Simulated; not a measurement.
## Magnetic state of AlFe from several starts

A self-consistent run ends on one state, which hangs on the start. Several orders of AlFe are therefore started and their energies compared.

Method: PBEsol; plane-wave spin-polarised DFT, collinear, PAW, self-consistent single point; PAW set soft_1.

Most raw output is cut from this account.

## 1. Starting point

The structure is cubic, space group Pm-3m (No. 221). The conventional cell has a = 2.910 Å, b = 2.910 Å, c = 2.910 Å, α = 90.00°, β = 90.00°, γ = 90.00°. Al has 8 Fe at 2.52 Å nearest. Nearest to Fe lie 8 Al at 2.52 Å. Farther neighbours are not listed.

Coordinates:

```cif
data_structure
_symmetry_space_group_name_H-M 'P 1'
_symmetry_Int_Tables_number 1
_cell_length_a 2.9100
_cell_length_b 2.9100
_cell_length_c 2.9100
_cell_angle_alpha 90.000
_cell_angle_beta 90.000
_cell_angle_gamma 90.000
_cell_volume 24.64
loop_
_atom_site_label
_atom_site_type_symbol
_atom_site_fract_x
_atom_site_fract_y
_atom_site_fract_z
_atom_site_occupancy
Al1 Al 0.00000 0.00000 0.00000 1
Fe2 Fe 0.50000 0.50000 0.50000 1
```

## 2. Run 1 (ferro +)

A self-consistent run from these starting moments shows which magnetic state they lead to.

All moments start parallel, the simplest order.

File input.yaml:

```yaml
crystal:
  lattice:
    - [2.91, 0.0, 0.0]
    - [0.0, 2.91, 0.0]
    - [0.0, 0.0, 2.91]
  atoms:
    - { symbol: Al, position: [0.0, 0.0, 0.0] }
    - { symbol: Fe, position: [0.5, 0.5, 0.5], spin: 2.8 }
magnetization:
  spin_polarized: true
kpoints:
  mp_grid: { grid: [14, 14, 14] }
hamiltonian:
  xc: pbesol
  pseudopotentials: { kind: paw, paw: { folder: soft_1 }, xc_functional: pbe }
scf:
  occupations: { method: fermi_dirac, width: 0.1 }
  lower_state_search: "off"
checkpoint:
  write: ground.run
  compress: false
  write_wavefunctions: false
  write_every: 100000
output:
  write_density: true
  write_potential: true
  elf: true
  volumetric_format: npy
```

Started as:

```console
$ dft run input.yaml --threads 4 --pin off --max-ram 8192MiB --backend cpu --events-out ev --progress --plain --runs-dir out
```

Wall time 3.1 s (4 threads of Arm Neoverse V1, shared host); peak memory 0.33 GiB; 11 s of CPU time.

Site moment by atom:

```csv
atom,site moment (μB)
Al1,-0.029
Fe2,0.754
```

The run ends ferromagnetic, with moments up to 0.754 μB.

Spin density in the ac plane at fractional y = 0.000, with atoms of Al within 0.2 Å of it.

Ten even steps from '0' (-7.76 × 1e-3 e/Å³) to '9' (-0.56 × 1e-3 e/Å³):
```
898410011001489
886421222212468
544323444432344
112245666654221
001357788775310
002467899876420
012468999986421
012468999986421
002467899876420
001357788775310
112245666654221
544323444432344
886421222212468
898410011001489
988510000001588
```
Columns run along a (2.9 Å), rows up along c (2.9 Å). Atoms in or near the plane, at fractional coordinates: Al at (0.00, 0.00).

Valence density in the ac plane at fractional y = 0.000, with atoms of Al within 0.2 Å of it. It is the smooth field of the valence electrons, not physical close to the nuclei.

Values in e/Å³, 15 rows by 15 columns:
```
0.05 0.06 0.09 0.15 0.20 0.23 0.23 0.22 0.22 0.23 0.23 0.20 0.15 0.09 0.06
0.08 0.09 0.12 0.18 0.22 0.24 0.23 0.22 0.22 0.23 0.24 0.22 0.18 0.12 0.09
0.13 0.15 0.18 0.22 0.24 0.24 0.23 0.23 0.23 0.23 0.24 0.24 0.22 0.18 0.15
0.20 0.20 0.22 0.24 0.25 0.24 0.24 0.23 0.23 0.24 0.24 0.25 0.24 0.22 0.20
0.23 0.23 0.24 0.24 0.24 0.24 0.24 0.24 0.24 0.24 0.24 0.24 0.24 0.24 0.23
0.23 0.23 0.23 0.23 0.24 0.24 0.24 0.24 0.24 0.24 0.24 0.24 0.23 0.23 0.23
0.22 0.22 0.22 0.23 0.23 0.24 0.24 0.25 0.25 0.24 0.24 0.23 0.23 0.22 0.22
0.22 0.22 0.22 0.23 0.23 0.24 0.24 0.25 0.25 0.24 0.24 0.23 0.23 0.22 0.22
0.23 0.23 0.23 0.23 0.24 0.24 0.24 0.24 0.24 0.24 0.24 0.24 0.23 0.23 0.23
0.23 0.23 0.24 0.24 0.24 0.24 0.24 0.24 0.24 0.24 0.24 0.24 0.24 0.24 0.23
0.20 0.20 0.22 0.24 0.25 0.24 0.24 0.23 0.23 0.24 0.24 0.25 0.24 0.22 0.20
0.13 0.15 0.18 0.22 0.24 0.24 0.23 0.23 0.23 0.23 0.24 0.24 0.22 0.18 0.15
0.08 0.09 0.12 0.18 0.22 0.24 0.23 0.22 0.22 0.23 0.24 0.22 0.18 0.12 0.09
0.05 0.06 0.09 0.15 0.20 0.23 0.23 0.22 0.22 0.23 0.23 0.20 0.15 0.09 0.06
0.05 0.05 0.08 0.13 0.20 0.23 0.23 0.22 0.22 0.23 0.23 0.20 0.13 0.08 0.05
```
Columns run along a (2.9 Å), rows up along c (2.9 Å). Atoms in or near the plane, at fractional coordinates: Al at (0.00, 0.00).

ELF in the ac plane at fractional y = 0.000, with atoms of Al within 0.2 Å of it. It is the smooth field of the valence electrons, not physical close to the nuclei.

Ten even steps from '_' (0.00) to '@' (0.70):
```
::____..==############==..____
______--**############**--____
....--++######****######++--..
====**######********######**==
**########************########
########****************######
######********************####
######********************####
########****************######
**########************########
====**######********######**==
....--++######****######++--..
______--**############**--____
::____..==############==..____
@@::__..==**########**==..__::
```
Columns run along a (2.9 Å), rows up along c (2.9 Å). Atoms in or near the plane, at fractional coordinates: Al at (0.00, 0.00).

## 3. Start 2: antiferro q=(1/2,1/2,1/2) +−

Wavevectors q are in fractions of the reciprocal vectors of the first cell as typed.

Now an order with opposed moments, at the same cutoff and smearing.

This order needs a doubled cell of 4 atoms.

input.yaml, the sections that differ from step 2:

```yaml
crystal:
  lattice:
    - [5.82, 0.0, 0.0]
    - [2.91, 2.91, 0.0]
    - [2.91, 0.0, 2.91]
  atoms:
    - { symbol: Al, position: [0.0, 0.0, 0.0] }
    - { symbol: Al, position: [0.5, 0.0, 0.0] }
    - { symbol: Fe, position: [0.75, 0.5, 0.5], spin: 2.8 }
    - { symbol: Fe, position: [0.25, 0.5, 0.5], spin: -2.8 }
kpoints:
  mp_grid: { grid: [7, 14, 14] }
# magnetization, hamiltonian, scf, checkpoint: as in step 2
# output: removed
```

Run time: 3.2 s. Hardware: 4 threads; peak memory 0.4 GiB.

The site moment vanishes on all atoms.

The run ends non-magnetic by the rule used here (no moment over 0.15 μB; the largest is 0.000), 13.5 meV an atom above the first run in free energy.

## 4. Order 3, typed as antiferro q=(0,0,1/2) +−

The density is converged from the given moments; the state reached depends on that start.

The cell is doubled to 4 atoms to hold this order.

This run holds the same structure in another cell (a 5.820 → 2.910 Å, b 4.115 → 2.910 Å, c 4.115 → 5.820 Å, α 60.0 → 90.0°, β 45.0 → 90.0°, γ 45.0 → 90.0°).

input.yaml, the sections that differ from step 3:

```yaml
crystal:
  lattice:
    - [2.91, 0.0, 0.0]
    - [0.0, 2.91, 0.0]
    - [0.0, 0.0, 5.82]
  atoms:
    - { symbol: Al, position: [0.0, 0.0, 0.0] }
    - { symbol: Al, position: [0.0, 0.0, 0.5] }
    - { symbol: Fe, position: [0.5, 0.5, 0.25], spin: 2.8 }
    - { symbol: Fe, position: [0.5, 0.5, 0.75], spin: -2.8 }
kpoints:
  mp_grid: { grid: [14, 14, 7] }
# magnetization, hamiltonian, scf, checkpoint: as in step 3
```

Elapsed: 5.7 s, on 4 threads; peak memory 0.48 GiB; 21 s of CPU time.

Site moment by atom:

```csv
atom,site moment (μB)
Al1,0.000
Al2,0.000
Fe3,0.755
Fe4,-0.755
```

The run ends antiferromagnetic, with moments up to 0.755 μB, 6.06 meV an atom above the first run in free energy.

## 5. Start 4: antiferro q=(0,1/2,1/2) +−

This order needs a doubled cell of 4 atoms.

This run holds the same structure in another cell (b 2.910 → 5.820 Å, c 5.820 → 4.115 Å, α 90.0 → 45.0°).

input.yaml, the sections that differ from step 4:

```yaml
crystal:
  lattice:
    - [2.91, 0.0, 0.0]
    - [0.0, 5.82, 0.0]
    - [0.0, 2.91, 2.91]
  atoms:
    - { symbol: Al, position: [0.0, 0.0, 0.0] }
    - { symbol: Al, position: [0.0, 0.5, 0.0] }
    - { symbol: Fe, position: [0.5, 0.0, 0.5], spin: 2.8 }
    - { symbol: Fe, position: [0.5, 0.5, 0.5], spin: -2.8 }
kpoints:
  mp_grid: { grid: [14, 7, 14] }
# magnetization, hamiltonian, scf, checkpoint: as in step 4
```

It took 7 s on 4 threads; peak memory 0.51 GiB.

The run ends antiferromagnetic, with moments up to 0.843 μB, 7.73 meV an atom above the first run in free energy.

## 6. Ranking

Lowest of the starts tried; no proof of the ground state; «order kept» is no where a typed moment turned over or fell under 0.15 μB. Ranking, by row:

```csv
typed order,final state,order kept,energy over the lowest (meV an atom),energy (meV a magnetic atom),largest moment (μB),net moment (μB a cell),atoms
ferro +,ferromagnetic,yes,0,0,0.754,0.717,2
"antiferro q=(0,0,1/2) +-",antiferromagnetic,yes,6.063,12.13,0.755,0,4
"antiferro q=(0,1/2,1/2) +-",antiferromagnetic,yes,7.731,15.46,0.843,0,4
"antiferro q=(1/2,1/2,1/2) +-",non-magnetic,no,13.54,27.07,0,0,4
```

## 7. Against a Heisenberg model

Couplings from a run on the lowest state (constrained moments), the nearest shells, then any above a tenth of the largest J:

```csv
pair,distance (Å),mean J (meV),range within the shell (meV)
Fe–Fe,2.91,2.47,0
Fe–Fe,4.12,-0.209,0
Fe–Fe,5.04,0.491,0
Fe–Fe,5.82,-0.515,0
Fe–Fe,6.51,-0.0465,0
Fe–Fe,7.13,0.0400,0
Fe–Fe,8.23,0.0875,0
Fe–Fe,8.73,-0.0846,0.14
```

With E = −Σ J e·e over ordered pairs, summed pair by pair out to 11.64 Å, the orders cost (meV a magnetic atom):

```csv
typed order,self-consistent,from the couplings
ferro +,0.0,0.0
"antiferro q=(0,0,1/2) +-",12.1,15.1
"antiferro q=(0,1/2,1/2) +-",15.5,14.0
```

## 8. Outcome

```json
{"lowest state found": "ferromagnetic (typed ferro +)", "largest site moment in that state": "0.754 μB", "net moment a cell in that state": "0.72 μB", "next state": "antiferromagnetic, 12.1 meV a magnetic atom higher"}
```

What this shows: Of the runs that finished, the ferromagnetic state from the start «ferro +» lies lowest, with moments up to 0.754 μB, 12 meV a magnetic atom below the next, an antiferromagnetic state. 1 of 4 starts lost or turned typed moments, so their energies belong to the state reached, not the one typed. The couplings rank the orders otherwise than the self-consistent runs; why was not tested. These are free energies at a smearing of 0.1 eV; extrapolated to zero width the step to the next state is 15.0 meV a magnetic atom.

**Limits.** Only free energies at a smearing of 0.1 eV are compared; with states at the Fermi level the differences shift at zero width. Only 4 distinct end states were reached, which is no proof of the ground state: further patterns and wavevectors are not in the ranking. The cell is a database entry; whether it is the phase that this substance takes at low temperature was not checked, so the results belong to this structure alone. The program's own search for lower states was off in the run that this rests on.

[Logs and program files are shortened in this print: banners, set-up blocks, solver, clock and traceback lines can be left out without a mark of their own.]

[Logs are printed without paths, hosts, clocks, repeated set-up lines and the standing remarks that a program may print on its own settings, such as how far it seeks lower states.]

[Hosts, paths, dates, database ids (printed as entryN), source tags and the programs' standing remarks are cut or masked in the printed files.]

[Where a cell is said to come from a database of computed structures, the database is the Materials Project.]
